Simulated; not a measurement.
# The (210) face of bcc Li (12-atom slab): surface electronic structure, part 2 of 3

Aim: the bands that angle-resolved photoemission would see on the (210) face of bcc Li (12-atom slab), and the vacuum level.

DFT, PBEsol, plane-wave PAW, default files, scalar-relativistic.

So far, work function, upper face (eV): step 3 (relaxing the atoms) 3.05.

## 4. Layer-resolved bands, DOS and potential

This is the main run. States are solved along the surface zone's path and weighed by where they lie along the normal, since photoemission sees the top layers.

File input.yaml:

```yaml
crystal:
  lattice:
    - [3.5093, 0.0, 0.0]
    - [0.0, 7.8470333534, 0.0]
    - [0.0, 0.0, 21.6317366888]
  atoms:
    - { symbol: Li, position: [1.0, 0.3453277733, 0.6873977388] }
    - { symbol: Li, position: [0.5, 0.022507906, 0.6567761971] }
    - { symbol: Li, position: [1.0, 0.7041676616, 0.6218437319] }
    - { symbol: Li, position: [0.5, 0.4077859244, 0.5818722044] }
    - { symbol: Li, position: [1.0, 0.116666667, 0.554413338] }
    - { symbol: Li, position: [0.5, 0.816666667, 0.518137779] }
    - { symbol: Li, position: [1.0, 0.516666667, 0.481862221] }
    - { symbol: Li, position: [0.5, 0.216666667, 0.445586662] }
    - { symbol: Li, position: [1.0, 0.9255474096, 0.4181277956] }
    - { symbol: Li, position: [0.5, 0.6291656724, 0.3781562681] }
    - { symbol: Li, position: [1.0, 0.310825428, 0.3432238029] }
    - { symbol: Li, position: [0.5, -0.0119944393, 0.3126022612] }
kpoints:
  mp_grid: { grid: [10, 6, 1] }
scf:
  occupations: { method: fermi_dirac, width: 0.05 }
  n_extra_bands: 11
hamiltonian:
  xc: pbesol
  pseudopotentials: { kind: paw }
output:
  forces: true
  write_potential: true
  volumetric_format: []
  efg: { contact_densities: true }
  dos:
    projected: true
    de: 0.05
    e_range: [-30, 12]
    method: { smearing: { sigma: 0.15, scheme: gaussian } }
  eigenstates:
    kpoints:
      - [0.5, 0.0, 0.0]
      - [0.45833333, 0.0, 0.0]
      - [0.41666667, 0.0, 0.0]
      - [0.375, 0.0, 0.0]
      - [0.33333333, 0.0, 0.0]
      - [0.29166667, 0.0, 0.0]
      # [... 28 more points ...]
      - [0.5, 0.16666667, 0.0]
      - [0.5, 0.08333333, 0.0]
    e_range: [-8.0, 4.0]
    unfold:
      supercell_matrix: [[1, 0, 0], [0, 1, 0], [0, 0, 1]]
      layers:
        axis: 3
        edges: [0.115571, 0.427449, 0.436518, 0.563482, 0.572551, 0.884429]
```

The run is started by

```bash
$ dft run input.yaml --threads 2 --pin off --max-ram 4096MiB --backend cpu --events-out ev --progress --plain --runs-dir out
```

Numbers of over 12 decimals in the logs are rounded to 6 here.

The log of the run:

```text
[...]
Crystal: 12 atoms, lattice volume = 595.686 Å³
Basis set: ecut = 420 eV, 11597 PW (Γ), exchange–correlation on 48×108×300 points (8 copies of the dense FFT grid, shifted against one another)
Bands: 29, of which v1, the nominal top of the filled ones, is band 18 counted from 1 (17 counted from 0)
Symmetry: 4 space group operations
[...]
k-points: 24 of 60
[...]
SCF iter   1: F=—  HF=-2434.182726 eV  |F-HF|=—  |Δ(HF+E_count)|=         —  Δρ=1.22e-3  dr2=7.20e-2  ethr=1.77e-3  ⟨swp⟩=11.8  Hψ=4901  notcnv=0  defer=11
[...]
SCF iter   6: F=-2434.173290 eV  HF=-2434.173290 eV  |F-HF|=1.33e-8  |Δ(HF+E_count)|=   4.90e-7  Δρ=1.78e-6  dr2=8.13e-8  ethr=2.78e-10  ⟨swp⟩=19.6  Hψ=4919  notcnv=0
SCF 1 converged in 6 iterations: F = -2434.173290 eV  dr2 = 8.13e-8
[...]
SCF converged after 6 iterations
Free energy (F): -2434.173290 eV
[...]
Internal energy: -2434.105185 eV  (E = F + TS)
E sigma→0 (E₀):  -2434.139238 eV
Entropy (-TS):   -0.068106 eV (-5.675 meV/atom)
Fermi energy:    -1.229738 eV
[...]
--- Forces (eV/Å), atoms counted from 1 ---
  atom   1  Li     0.00000000     0.00935965    -0.00170962
  atom   2  Li     0.00000000     0.00048432    -0.00490896
  atom   3  Li     0.00000000    -0.00296968    -0.00152849
  atom   4  Li     0.00000000     0.00522890     0.01186579
  atom   5  Li     0.00000000    -0.04500062    -0.02870562
  atom   6  Li     0.00000000    -0.00232663     0.07903542
  atom   7  Li     0.00000000     0.00232663    -0.07903542
  atom   8  Li     0.00000000     0.04500062     0.02870562
  atom   9  Li     0.00000000    -0.00522890    -0.01186579
  atom  10  Li     0.00000000     0.00296968     0.00152849
  atom  11  Li     0.00000000    -0.00048432     0.00490896
  atom  12  Li     0.00000000    -0.00935965     0.00170962
  max |Σ_I F_I| component: 1.30e-18 eV/Å
[...]
atom   1  Li V_zz =    +0.067128   η = 0.7620   by run symmetry: allowed
            electrostatic potential = -157.776295 V   contact ρ = 93.288331 e/Å³
  atom   2  Li V_zz =    +0.094149   η = 0.0442   by run symmetry: allowed
            electrostatic potential = -158.077052 V   contact ρ = 93.277800 e/Å³
  atom   3  Li V_zz =    +0.062476   η = 0.5283   by run symmetry: allowed
            electrostatic potential = -158.282662 V   contact ρ = 93.261690 e/Å³
  atom   4  Li V_zz =    +0.010940   η = 0.7237   by run symmetry: allowed
            electrostatic potential = -158.716238 V   contact ρ = 93.273767 e/Å³
  atom   5  Li V_zz =    +0.017711   η = 0.5268   by run symmetry: allowed
            electrostatic potential = -158.655973 V   contact ρ = 93.234689 e/Å³
  atom   6  Li V_zz =    -0.013960   η = 0.8130   by run symmetry: allowed
            electrostatic potential = -158.661909 V   contact ρ = 93.250868 e/Å³
  atom   7  Li V_zz =    -0.013960   η = 0.8130   by run symmetry: allowed
            electrostatic potential = -158.661909 V   contact ρ = 93.250868 e/Å³
  atom   8  Li V_zz =    +0.017711   η = 0.5268   by run symmetry: allowed
            electrostatic potential = -158.655973 V   contact ρ = 93.234689 e/Å³
  atom   9  Li V_zz =    +0.010940   η = 0.7237   by run symmetry: allowed
            electrostatic potential = -158.716238 V   contact ρ = 93.273767 e/Å³
  atom  10  Li V_zz =    +0.062476   η = 0.5283   by run symmetry: allowed
            electrostatic potential = -158.282662 V   contact ρ = 93.261690 e/Å³
  atom  11  Li V_zz =    +0.094149   η = 0.0442   by run symmetry: allowed
            electrostatic potential = -158.077052 V   contact ρ = 93.277800 e/Å³
  atom  12  Li V_zz =    +0.067128   η = 0.7620   by run symmetry: allowed
            electrostatic potential = -157.776295 V   contact ρ = 93.288331 e/Å³
--- Band table (eV; the first three rows and the last of 24) ---
  k-point 0: bands = [... 14 lower, -2.8746, -2.7258, -2.6315, -2.0268, -1.9877, -1.5083, -0.8688, -0.6953, ... 7 higher]
  k-point 1: bands = [... 14 lower, -3.2933, -2.7494, -2.5178, -2.0743, -1.5902, -1.3590, -1.2411, -0.4997, ... 7 higher]
  k-point 2: bands = [... 14 lower, -3.6602, -3.0074, -2.5683, -1.8337, -1.4102, -1.2811, -0.8054, -0.5915, ... 7 higher]
  k-point 23: bands = [... 14 lower, -1.7892, -1.7892, -1.3252, -1.3252, -1.1326, -1.1326, -0.4472, -0.4472, ... 7 higher]
```

Elapsed: 27 s, on 2 threads of Intel Xeon Platinum 8488C (Sapphire Rapids), shared host; peak memory 0.93 GiB.

Numbers from this step:

```
free energy                                    : -2434.1733 eV
energy at zero smearing                        : -2434.1392 eV
smearing term TS                               : 0.06811 eV
Fermi energy                                   : -1.230 eV
share of occupied states in no projected shell : 0.0951 of the occupied states in the window
DOS at the Fermi level                         : 7.875 states/eV/cell
work function, upper face                      : 3.017 eV
work function, lower face                      : 3.017 eV
```

A(k,E), total over k along the path and E. Zero: Fermi level.

Ten even steps from '_' (0.02 eV⁻¹) to '@' (5.86 eV⁻¹), each cell a mean:
```
==++++++++========----------==++++++======----==++++++++++**++++==========
========------==------------------------::::----==--==++**==----==========
....::::--==++====------------------::::--------==++++++==========::......
::--====++**==::::--------::::::------------==++**%%**==--::::::::====--::
%%%%****##++++++====----::==++==--========++++**####%%**==--==========##%%
@@%%%%##++------====++++++==--==++++**********++--::--**##**==++**##%%@@@@
++##%%**++++==------------==++==++++====----::..::----==**%%@@%%%%%%##**++
++==--==**++==++++++==========++--::::::::::--------::::==**@@%%##++++++++
==--::..::==****++========++==::::------------::::::--======----==========
..::::::::....::==++******======--::::::::::::--====--==--..______........
____..::::::::::......::::::--::::------======----==--..__________________
________..::::::::::::::::::::--====------======--..______________________
____________..::::::::......::::::--------::....__________________________
__________________................________________________________________
__________________________________________________________________________
__________________________________________________________________________
__________________________________________________________________________
__________________________________________________________________________
__________________________________________________________________________
__________________________________________________________________________
__________________________________________________________________________
__________________________________________________________________________
```
Columns: k along the path (Å⁻¹) from 0 to 2.59 (not evenly spaced); rows upwards: E (eV) from -7.7 to 3.18.

A(k,E), top over k along the path and E. Zero: Fermi level.

Values in eV⁻¹, 12 rows by 16 columns, each cell a mean:
```
1.23 1.13 0.93 0.78 0.62 0.62 0.81 0.86 0.84 0.75 1.00 1.23 1.35 1.04 1.09 1.20
0.47 0.74 1.04 0.86 0.86 0.83 0.65 0.71 0.73 0.81 1.09 1.25 0.90 0.79 0.71 0.45
1.61 1.40 1.13 1.03 0.92 0.91 1.02 1.01 1.03 1.17 1.28 1.23 0.95 0.84 1.10 1.61
1.30 1.31 1.05 0.90 0.86 0.92 1.06 1.01 0.97 0.76 0.58 0.74 1.37 1.66 1.57 1.31
0.71 0.57 0.80 1.02 1.04 1.01 0.73 0.63 0.65 0.65 0.59 0.75 0.86 0.81 0.72 0.74
0.18 0.41 0.48 0.49 0.64 0.68 0.71 0.69 0.70 0.77 0.83 0.62 0.22 0.10 0.11 0.12
0.04 0.10 0.27 0.44 0.48 0.48 0.57 0.70 0.68 0.56 0.34 0.11 0.05 0.04 0.04 0.04
0.02 0.03 0.05 0.11 0.19 0.22 0.20 0.14 0.11 0.08 0.05 0.03 0.02 0.02 0.02 0.02
0.01 0.02 0.02 0.03 0.03 0.04 0.03 0.03 0.03 0.03 0.02 0.02 0.01 0.01 0.01 0.01
0.01 0.01 0.01 0.02 0.02 0.02 0.02 0.02 0.02 0.02 0.01 0.01 0.01 0.01 0.01 0.01
0.01 0.01 0.01 0.01 0.01 0.01 0.01 0.01 0.01 0.01 0.01 0.01 0.01 0.01 0.01 0.01
0.01 0.01 0.01 0.01 0.01 0.01 0.01 0.01 0.01 0.01 0.01 0.01 0.01 0.01 0.01 0.01
```
Columns: k along the path (Å⁻¹) from 0 to 2.59 (not evenly spaced); rows upwards: E (eV) from -7.7 to 3.18.

A(k,E), middle over k along the path and E. Zero: Fermi level.

Ten even steps from '0' (0.00 eV⁻¹) to '9' (2.25 eV⁻¹), each cell a mean:
```
2223221110000011111111221112233322112
1122111211000011111111122112321111111
0011123211111111111111122222222221000
1222342111111111222222234642111113321
5543543322111222122222345574222222345
8644321123333211234444421126632334678
4696322111111222332221111223564456654
2334653222221224211111222211259974322
5211146643322331122222221112353445555
1221111245666422211111111124310001111
0012111111111232111111123441000000000
0000221111111112332233443100000000000
0000001222111112234433110000000000000
0000000001122211100000000000000000000
0000000000000000000000000000000000000
0000000000000000000000000000000000000
0000000000000000000000000000000000000
0000000000000000000000000000000000000
0000000000000000000000000000000000000
0000000000000000000000000000000000000
0000000000000000000000000000000000000
0000000000000000000000000000000000000
```
Columns: k along the path (Å⁻¹) from 0 to 2.59 (not evenly spaced); rows upwards: E (eV) from -7.7 to 3.18.

Peaks of A(k,E) at the labelled points: for each region the eleven nearest the zero at most, each over 6 % of that point's highest, and the highest may be left out; weight and spread sum the levels within three half widths or 0.3 eV, so near peaks share levels. Peaks of the spectral function, the first 40 of 89 rows:

```csv
point,weight on,E (eV),A (1/eV),weight near the peak,rms spread of levels (eV)
X,total,-1.02,3.66,2,0
X,total,-0.36,4.071,2,0
X,total,0.62,6.465,8,0.309
X,total,1.08,4.759,6,0.23
X,total,2.58,3.722,4,0.278
X,total,3.12,3.656,4,0.278
X,top,-1.02,0.91,0.46,0
X,top,-0.36,1.589,0.847,0
X,top,0.62,2.211,2.576,0.295
X,top,1.08,1.731,2.173,0.236
X,top,2.58,1.656,1.679,0.277
X,top,3.12,1.416,1.679,0.277
X,middle,-1.02,1.629,0.96,0
X,middle,-0.34,0.719,0.223,0
X,middle,0.28,2.17,2.113,0.219
X,middle,0.58,1.821,2.51,0.309
X,middle,2.58,0.336,0.525,0.243
X,middle,3.12,0.677,0.525,0.243
Γ,total,-3.32,1.82,1,0
Γ,total,-2.64,1.944,1,0
Γ,total,-1.48,4.329,3,0.1
Γ,total,-0.78,3.896,3,0.236
Γ,total,-0.3,2.536,3,0.236
Γ,total,0.54,3.774,3,0.142
Γ,total,1.46,2.317,2,0.222
Γ,total,1.9,2.479,3,0.34
Γ,total,2.28,2.434,3,0.363
Γ,total,2.78,2.27,3,0.427
Γ,top,-3.32,0.461,0.234,0
Γ,top,-2.64,0.796,0.436,0
Γ,top,-1.5,1.193,0.808,0.103
Γ,top,-0.78,1.541,1.231,0.236
Γ,top,-0.3,1.008,1.231,0.236
Γ,top,0.54,1.419,1.145,0.145
Γ,top,1.46,0.893,0.796,0.222
Γ,top,1.9,0.991,1.212,0.338
Γ,top,2.28,0.955,1.028,0.324
Γ,top,2.78,0.588,1.007,0.468
Γ,middle,-3.34,0.798,0.475,0
Γ,middle,-2.64,0.276,0.091,0
```

The DOS has structure finer than the step of the table below, so its rows give means over 0.25 eV, whole bins alone (the curve runs from -5.17 to 2.92 eV). Peaks (eV: height): total 0.025: 8.08, 0.725: 8.11; Li 2s -2.475: 3.37, 0.025: 5.85; Li 2p* 0.825: 4.85.

* holds the states left over by the projection beside any projected weight of its own. Table of DOS by E, zero at the Fermi level; means over each step; values in states/eV/cell:

```csv
E (eV),total,Li 2s,Li 2p*
-4.00,0,0,0
-3.75,0.00258,0.00257,1.0e-5
-3.50,0.175,0.174,7.3e-4
-3.25,1.12,1.11,0.00545
-3.00,1.57,1.56,0.0104
-2.75,1.78,1.76,0.0181
-2.50,3.00,2.96,0.0436
-2.25,2.92,2.87,0.0594
-2.00,2.77,2.69,0.0734
-1.75,3.68,3.55,0.134
-1.50,3.61,3.43,0.175
-1.25,4.48,4.18,0.306
-1.00,4.73,4.32,0.408
-0.75,4.56,4.03,0.523
-0.50,4.83,4.09,0.735
-0.25,5.38,4.20,1.18
0.00,7.37,5.35,2.03
0.25,6.52,3.88,2.64
0.50,7.12,3.24,3.87
0.75,7.78,3.10,4.68
1.00,6.73,2.35,4.38
1.25,6.38,1.89,4.50
1.50,5.38,1.27,4.11
1.75,3.69,0.773,2.92
2.00,3.98,1.00,2.98
2.25,4.46,1.08,3.38
2.50,5.23,1.46,3.78
2.75,5.79,1.73,4.06
```

Sums over each group's atoms; a table of it gives point samples, which can step over narrow peaks. Table of DOS of the group by E, zero at the Fermi level; values in states/eV:

| E (eV) | other layers: Li 2s | middle: Li 2s | layer 2: Li 2s | layer 1: Li 2s | layer 3: Li 2s |
| --- | --- | --- | --- | --- | --- |
| -5.12 | 0 | 0 | 0 | 0 | 0 |
| -4.72 | 0 | 0 | 0 | 0 | 0 |
| -4.33 | 0 | 0 | 0 | 0 | 0 |
| -3.92 | 0 | 0 | 0 | 0 | 0 |
| -3.52 | 0.0297 | 0.0444 | 0.00368 | 0.00210 | 0.00506 |
| -3.12 | 0.501 | 0.755 | 0.0632 | 0.0369 | 0.0815 |
| -2.73 | 0.668 | 0.729 | 0.0926 | 0.0704 | 0.115 |
| -2.33 | 1.32 | 1.06 | 0.266 | 0.190 | 0.214 |
| -1.93 | 1.16 | 0.998 | 0.198 | 0.148 | 0.264 |
| -1.52 | 1.34 | 1.14 | 0.261 | 0.319 | 0.261 |
| -1.12 | 1.92 | 1.29 | 0.435 | 0.401 | 0.394 |
| -0.72 | 1.58 | 1.39 | 0.329 | 0.340 | 0.367 |
| -0.33 | 1.89 | 0.916 | 0.348 | 0.492 | 0.368 |
| 0.07 | 2.31 | 1.70 | 0.490 | 0.485 | 0.464 |
| 0.47 | 1.47 | 0.878 | 0.290 | 0.327 | 0.276 |
| 0.88 | 1.13 | 0.863 | 0.261 | 0.315 | 0.174 |
| 1.27 | 0.774 | 0.620 | 0.118 | 0.204 | 0.132 |
| 1.68 | 0.305 | 0.257 | 0.0711 | 0.0683 | 0.0698 |
| 2.08 | 0.435 | 0.277 | 0.112 | 0.175 | 0.0320 |
| 2.48 | 0.635 | 0.266 | 0.0783 | 0.238 | 0.171 |
| 2.88 | 0.796 | 0.380 | 0.117 | 0.291 | 0.112 |

This run's widths, added to any smearing of the DOS itself: Gaussian 0.2 eV, Lorentzian 0.2 eV plus 0.08 an eV of depth. The intensity by binding energy, zero at the Fermi level; values in % of the maximum within 13 eV:

| binding energy (eV) | 21.2 eV | 60 eV | 1486.7 eV | 8047.8 eV |
| --- | --- | --- | --- | --- |
| -1.0 | 3.33 | 3.30 | 3.29 | 3.29 |
| -0.5 | 7.73 | 7.67 | 7.59 | 7.59 |
| 0.0 | 64.0 | 63.3 | 62.0 | 61.9 |
| 0.5 | 98.9 | 98.8 | 97.4 | 97.4 |
| 1.0 | 99.9 | 99.8 | 99.8 | 99.8 |
| 1.5 | 85.2 | 85.2 | 85.9 | 85.9 |
| 2.0 | 69.1 | 68.3 | 70.1 | 70.1 |
| 2.5 | 58.6 | 57.6 | 59.6 | 59.7 |
| 3.0 | 34.8 | 33.6 | 35.6 | 35.7 |
| 3.5 | 13.4 | 12.9 | 13.7 | 13.7 |
| 4.0 | 4.36 | 4.24 | 4.44 | 4.45 |
| 4.5 | 2.33 | 2.27 | 2.36 | 2.37 |
| 5.0 | 1.51 | 1.48 | 1.53 | 1.53 |

Maxima picked by a test of local sharpness, so broad peaks and shoulders can be missing; peaks within 0.45 eV of a curve's cut are left out. Valence peaks, by row:

```
photon energy (eV)  binding energy (eV)  height (% of the maximum within 13 eV)  main shell  its share (%)
              21.2                    1                                     100       Li 2s          98.34
                60                    1                                     100       Li 2s          99.32
                60                 0.45                                   98.86       Li 2s          98.71
              1487                    1                                     100       Li 2s          99.96
              8048                    1                                     100       Li 2s          99.99
```

From the Fermi level. Planar mean, electrostatic potential against z:

```csv
z (Å),"planar mean, electrostatic potential (eV)"
0.0,3.02
0.5,3.02
1.0,3.02
1.5,3.02
2.0,3.02
2.5,3.01
3.0,3.01
3.5,3.00
4.0,2.98
4.5,2.93
5.0,2.78
5.5,2.45
6.0,1.73
6.5,0.0917
7.0,-1.07
7.5,-0.995
8.0,-0.756
8.5,-0.478
9.0,-0.784
9.5,-1.09
10.0,-0.718
10.5,-0.551
11.0,-0.552
11.5,-0.668
12.0,-0.943
12.5,-0.978
13.0,-0.494
13.5,-0.659
14.0,-0.960
14.5,-1.16
15.0,-0.316
15.5,1.38
16.0,2.32
16.5,2.72
17.0,2.90
17.5,2.97
18.0,3.00
18.5,3.01
19.0,3.01
19.5,3.02
20.0,3.02
20.5,3.02
21.0,3.02
```

Window up to 2.9 eV. Shell moments, by row:

```csv
element,shell,occupied states an atom,centre of occupied part (eV),rms width of occupied part (eV),centre up to the window's top (eV),rms width up to the window's top (eV)
Li,2s,0.9063,-1.379,0.8953,-0.4688,1.494
Li,2p*,0.09524,-0.6204,0.5927,1.315,1.029
```

Recipe: projected DOS times atomic cross section and asymmetry factor (unpolarised light, 45° from the beam), occupied states only, Fermi edge at 20 K, a Lorentzian width of 0.2 eV growing by 0.08 eV per eV of binding energy, and a resolution of 0.2 eV. Each atom is damped by exp[−depth/(λ cos θ)], θ = 0° from the normal, λ from the universal curve. Curves are cut 10 eV under the photon energy, above any shell that the free atom's threshold puts out of reach, or at the lower edge of the window: 5.2 eV at 21.2 eV, 5.2 eV at 60 eV, 5.2 eV at 1486.7 eV and 5.2 eV at 8047.8 eV. A star in tables and legends marks shells that hold the states left over by the projection (9.5 % of the filled ones), a stand-in for orbitals that the files don't project on. Matrix elements of the solid and inelastic losses aren't modelled, nor non-dipole terms, which matter above 3 keV.

How the area divides among the shells (%):

```csv
shell,21.2 eV,60 eV,1486.7 eV,8047.8 eV
Li 2s,98.2,99.3,100.0,100.0
Li 2p*,1.8,0.7,0.0,0.0
```

(Continued in part 3 of 3.)

[Logs are printed without paths, hosts, clocks, repeated set-up lines and the standing remarks that a program may print on its own settings, such as how far it seeks lower states.]

[Hosts, paths, dates, database ids (printed as entryN), source tags and the programs' standing remarks are cut or masked in the printed files.]

[Maps of the electrostatic potential energy from the program leave out the sawtooth potential of an applied field or a dipole correction, so their vacuum need not be flat; work functions include it.]
